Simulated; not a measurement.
# TiO2 (I4_1/amd): V_O, q = 0, part 2 of 2

How does the lattice of TiO2 (I4_1/amd) respond to V_O at charge 0, and which states lie at the filling edge? The model is a cell of 48 host atoms with 1 O taken out.

Plane-wave PAW DFT, PBEsol; relaxation and single points of a defect supercell.

So far: The structure; Relaxation, PBEsol.

### Step 3. Single point on the relaxed structure

Level of this step: plane-wave PAW DFT, PBEsol; single point of a neutral defect supercell on the structure relaxed with PBEsol.

Defect states can disperse in a cell of this size, so the energy is taken again at a 2×2×2 shifted mesh, on the relaxed structure. This run also reports how far each state near the gap is spread.

The sampling is now a 2×2×2 shifted mesh.

q0.point/input.yaml

```yaml
crystal:
  checkpoint: "../q0.relax.run"
  host: checkpoint
basis:
  ecutwfc: 420
  xc_grid: 2
hamiltonian:
  xc: pbesol
kpoints:
  mp_grid: { grid: [2, 2, 2], shift: [0.5, 0.5, 0.5] }
scf:
  occupations: { method: fermi_dirac, width: 0.01 }
  max_iter: 80
output:
  forces: true
  eigenvalues: true
  charged_corrections:
    epsilon: [6.85, 6.85, 6.28]
    static_epsilon: [61.3, 61.3, 29.32]
    defect_position: [0.5, 0.25, 0.457152]
  eigenstates: { localisation: true }
  populations: true
  band_densities: [{ bands: [v1, v1] }, { bands: [c1, c1] }]
  write_density: true
  write_potential: true
  volumetric_format: npy
checkpoint:
  read: "../q0.relax.run"
  write: "../q0.point.run"
  compress: false
  write_wavefunctions: false
  write_every: 100000
```

Command:

```sh
$ dft run input.yaml --threads 4 --pin off --max-ram 6594MiB --backend cpu --events-out ev --progress --plain --runs-dir out
```

Numbers of over 12 decimals in the logs are rounded to 6 here.

Log:

```text
[...]
crystal.checkpoint: the structure is that of <dir>, a `relax` run, at its step 10: its result, under pbesol at a charge of 0 e; 47 atoms read, 0 with a starting moment; crystal.structure_sha256 for this input is
[...]
Crystal: 47 atoms, lattice volume = 543.057 Å³
Basis set: ecut = 420 eV, 10615 PW (Γ), exchange–correlation on 108×108×128 points (8 copies of the dense FFT grid, shifted against one another)
Bands: 236, of which v1, the nominal top of the filled ones, is band 189 counted from 1 (188 counted from 0)
Symmetry: 1 space group operations
[...]
k-points: 4 of 8 (time reversal used)
[...]
Stability of the state it starts from, as read at its close in the unpolarized treatment: not read negative (Ritz values of 1 − χ₀K, real part plus size of imaginary part, from 1.1 to 1.2, by its mixing steps under no symmetry)
[...]
iter 1 solved again at ethr=1.41e-3 eV; its pass at ethr=3.10e-3 eV (dr2=5.32e0 eV) is discarded
[...]
SCF iter  21: F=-57034.106967 eV  HF=-57034.106967 eV  |F-HF|=7.87e-8  |Δ(HF+E_count)|=   7.31e-9  Δρ=2.81e-6  dr2=8.49e-8  ethr=2.65e-11  ⟨swp⟩=13.0  Hψ=6004  notcnv=0
SCF 1 converged in 21 iterations: F = -57034.106967 eV  dr2 = 8.49e-8
[...]
SCF converged after 21 iterations
Free energy (F): -57034.106967 eV
[...]
Internal energy: -57034.093225 eV  (E = F + TS)
E sigma→0 (E₀):  -57034.100096 eV
Entropy (-TS):   -0.013742 eV (-0.292 meV/atom)
Fermi energy:    9.953772 eV
[...]
--- Forces (eV/Å), atoms counted from 1 ---
  atom   1  Ti    -0.00220844     0.26507329    -0.19613950
  atom   2  Ti     0.68875286     0.00145777     0.07085275
  [... 5 atoms left out ...]
  atom   8  O     -0.18815251     0.00096257     0.45980509
  [... 1 atom left out ...]
  atom  10  O     -0.24897924    -0.43863176     0.09492889
  [... 1 atom left out ...]
  atom  12  O      0.06825757     0.00016806    -0.53925950
  [... 9 atoms left out ...]
  atom  22  O     -0.24850424     0.43700802     0.09695457
  [... 3 atoms left out ...]
  atom  26  Ti    -0.68949321     0.00464040     0.07332762
  atom  27  Ti    -0.00288055     0.00284977     0.40411101
  [... 5 atoms left out ...]
  atom  33  O      0.24827771    -0.43564433     0.09613246
  [... 1 atom left out ...]
  atom  35  O     -0.06333821    -0.00053914    -0.53484412
  [... 9 atoms left out ...]
  atom  45  O      0.24624613     0.43601323     0.09484750
  [... 2 atoms left out ...]
  max |Σ_I F_I| component: 6.49e-5 eV/Å
--- Band table (eV) ---
[...]
[... further k-points left out ...]
--- Löwdin populations: 47 sites ---
  site symbol       q [e]
     0     Ti     10.6776
     1     Ti     10.7903
  [... 5 atoms left out ...]
     7      O      6.6234
  [... 1 atom left out ...]
     9      O      6.6534
  [... 1 atom left out ...]
    11      O      6.6550
  [... 9 atoms left out ...]
    21      O      6.6535
  [... 3 atoms left out ...]
    25     Ti     10.7902
    26     Ti     10.7353
  [... 5 atoms left out ...]
    32      O      6.6534
  [... 1 atom left out ...]
    34      O      6.6551
  [... 9 atoms left out ...]
    44      O      6.6535
  [... 2 atoms left out ...]
  spilling = 0.003489 (of n_electrons = 378.000000)
--- Band densities, each state counted as filled ---
  window                                       electrons  max residual (eV)  cut levels
  bands: [v1, v1]                               2.000000             3.1e-9           0
  bands: [c1, c1]                               2.000000             1.2e-8           0
```

The job ended after 57 s (4 threads of Arm Neoverse V2, shared host; peak memory 2.5 GiB; 3.7 min of CPU time).

In the SCF lines HF is the Harris–Foulkes energy and dr2 the Hartree energy of the density residual, in eV; the loop may stop once dr2 is under the threshold and the program's other checks hold. Hψ counts applications of the Hamiltonian.

Under PBEsol at a 2×2×2 shifted mesh the largest force component on this structure is 0.69 eV/Å, so it isn't at rest in these settings.

From eigenstates.tsv, first k-point; energies on the run's zero. The participation number counts the atoms that a state is spread over, of 47; bands count from 0.

| spin | band | energy (eV) | occupation | participation | largest share on | share |
| --- | --- | --- | --- | --- | --- | --- |
| both | 183 | 6.676 | 2.00 | 25.8 | O29 | 0.08 |
| both | 184 | 6.732 | 2.00 | 24.1 | O11 | 0.07 |
| both | 185 | 6.780 | 2.00 | 21.9 | O40 | 0.11 |
| both | 186 | 6.920 | 2.00 | 23.4 | O40 | 0.08 |
| both | 187 | 6.951 | 2.00 | 25.2 | O12 | 0.07 |
| both | 188 | 9.933 | 1.78 | 19.1 | Ti26 | 0.12 |
| both | 189 | 9.975 | 0.22 | 14.7 | Ti3 | 0.15 |
| both | 190 | 10.064 | 0.00 | 21.3 | Ti3 | 0.11 |
| both | 191 | 10.155 | 0.00 | 21.1 | Ti25 | 0.08 |
| both | 192 | 10.280 | 0.00 | 18.3 | Ti14 | 0.11 |
| both | 193 | 10.354 | 0.00 | 15.3 | Ti3 | 0.13 |

Löwdin populations of the atoms near the centre, and their excess over far atoms of the same element, which can also hold differences between inequivalent host sites (the log counts sites from 0):

| atom | distance from the centre (Å) | electrons | excess |
| --- | --- | --- | --- |
| Ti2 | 2.06 | 10.790 | 0.104 |
| Ti26 | 2.08 | 10.790 | 0.104 |
| Ti27 | 2.19 | 10.735 | 0.049 |
| O12 | 2.28 | 6.655 | 0.029 |
| O35 | 2.29 | 6.655 | 0.030 |
| O10 | 2.60 | 6.653 | 0.028 |
| O22 | 2.60 | 6.654 | 0.028 |
| O33 | 2.61 | 6.653 | 0.028 |

Electrostatic potential energy in the ac plane at fractional y = 0.250, through the centre, with atoms of Ti and O within 0.45 Å of it. With pseudopotentials it is smooth inside the atoms' cores, unlike the true potential.

Ten even steps from '_' (-35 eV) to '@' (14 eV), each cell a mean:
```
##@@@@@@@@@@@@@@@@%%**##@@@@@@@@@@@@@@@@%%
@@@@@@@@@@@@@@@@@@@@@@@@@@@@@@@@@@@@@@@@@@
@@@@@@@@@@@@@@@@@@@@@@@@@@@@@@@@@@@@@@@@@@
@@@@@@@@@@@@@@@@@@@@@@@@@@@@@@@@@@@@@@@@@@
@@@@@@@@@@@@@@@@@@@@@@@@@@@@@@@@@@@@@@@@@@
@@@@@@@@**--++%%@@@@@@@@@@@@##--==%%@@@@@@
@@@@@@%%::____**@@@@@@@@@@@@--____==@@@@@@
@@@@@@%%::__..**@@@@@@@@@@@@==____++@@@@@@
@@@@@@%%##++**%%@@@@@@@@@@@@%%++++%%@@@@@@
@@@@%%##++++**%%@@@@@@@@@@%%##++==**##%%@@
%%%%##--....::++%%@@@@@@%%##==....::++%%%%
..==++::____..==##%%@@@@%%**--____..--**--
__..++--....::++%%%%@@@@%%##--......====__
__--##**==--++##%%@@@@@@@@%%**==--==##**..
**%%%%%%##**##%%@@%%%%%%@@%%%%**##%%%%%%##
++**%%%%++....**%%%%####%%%%==__::##%%##**
..::++##::____--##==----++**..____++##==..
__..==##++..::**++..__..--**==..--##**::__
__..==%%@@%%%%%%==..____::**%%%%%%%%##--__
::==##%%@@@@@@%%**::....==##@@@@@@@@%%**--
**##%%@@@@@@@@@@%%**++++##%%@@@@@@@@@@%%##
..==%%@@@@@@@@@@@@**--==##@@@@@@@@@@@@##--
__..%%@@@@@@@@@@%%::____++@@@@@@@@@@@@++__
..==%%@@@@@@@@@@%%--__..**@@@@@@@@@@@@##::
```
Columns run along a (7.5 Å; values clipped at the 3rd and 97th percentile), rows up along c (9.6 Å). Atoms in or near the plane, at fractional coordinates: Ti at (0.23, 0.51), Ti at (0.00, 0.25), O at (0.00, 0.46), O at (0.26, 0.71), O at (0.00, 0.05), O at (0.27, 0.31), Ti at (0.77, 0.51), Ti at (0.50, 0.23), O at (0.75, 0.71), O at (0.50, 0.04), O at (0.73, 0.31).

Valence density in the ac plane at fractional y = 0.250, through the centre, with atoms of Ti and O within 0.45 Å of it. It is the smooth field of the valence electrons, not physical close to the nuclei.

Ten even steps from '_' (0.0 e/Å³) to '@' (9.7 e/Å³), each cell a mean:
```
____________________....__________________
__________________________________________
__________________________________________
__________________________________________
__________________________________________
________..::..______________..::::________
________--**++..____________::**++::______
________::++==..____________::++==..______
__________....________________....________
__________..____________________..________
______..==++::______________..==**--______
--....--%%@@++..____________::##@@**....::
##--..::**##--______________..++##==....++
==::____....__________________....____..--
..________..__________________..__________
________..==--..____________::==--..______
==::____::****::____::..__..--##++..__..--
@@**..__..----....==%%**::__::--::..__::%%
%%==..__________..++@@%%--____________::**
::..______________::++==..______________..
____________________..____________________
--..______________..::::________________::
##--______________--**++..____________..++
==::______________::++==..____________..--
```
Columns run along a (7.5 Å), rows up along c (9.6 Å). Atoms in or near the plane, at fractional coordinates: Ti at (0.23, 0.51), Ti at (0.00, 0.25), O at (0.00, 0.46), O at (0.26, 0.71), O at (0.00, 0.05), O at (0.27, 0.31), Ti at (0.77, 0.51), Ti at (0.50, 0.23), O at (0.75, 0.71), O at (0.50, 0.04), O at (0.73, 0.31).

### Step 4. Results

```
charge                                                                 : 0
total moment                                                           : none, the run has no spin polarisation
energy gained in the first finished relaxation of this state as set up : 2.50 eV, from the randomly displaced start
largest displacement from the ideal sites                              : 0.21 Å
atoms nearest to the centre                                            : Ti 2.06, Ti 2.08, Ti 2.19, O 2.28, O 2.29, O 2.60, O 2.60, O 2.61, O 2.62 Å
states at the filling edge                                             : filled in part
```

At charge 0 the cell relaxes by 2.50 eV from its start (a figure that depends in part on that start) in its first finished relaxation; after the last one (PBEsol) atoms stand up to 0.21 Å from the ideal sites. The energy fell by 2.499 eV from the randomly displaced start; against the sites as typed, O10 ends farthest off, by 0.21 Å, once the mean shift is taken out. Under PBEsol at a 2×2×2 shifted mesh, some levels at the filling edge are filled in part, under a smearing of 0.01 eV. Limits: the images are only 7.5 Å apart; PBEsol makes the gap too small and tends to spread out bound carriers; force components of up to 0.69 eV/Å remain in a run at the final settings.

[Logs are printed without paths, hosts, clocks, repeated set-up lines and the standing remarks that a program may print on its own settings, such as how far it seeks lower states.]

[Hosts, paths, dates, database ids (printed as entryN), source tags and the programs' standing remarks are cut or masked in the printed files.]

[A defect's name tells the site on which it was built; relaxed atoms can leave that site.]

[For some hosts the program warned that the k-mesh of the response run may be too coarse for force constants and the static dielectric constant; such warnings are not shown here.]
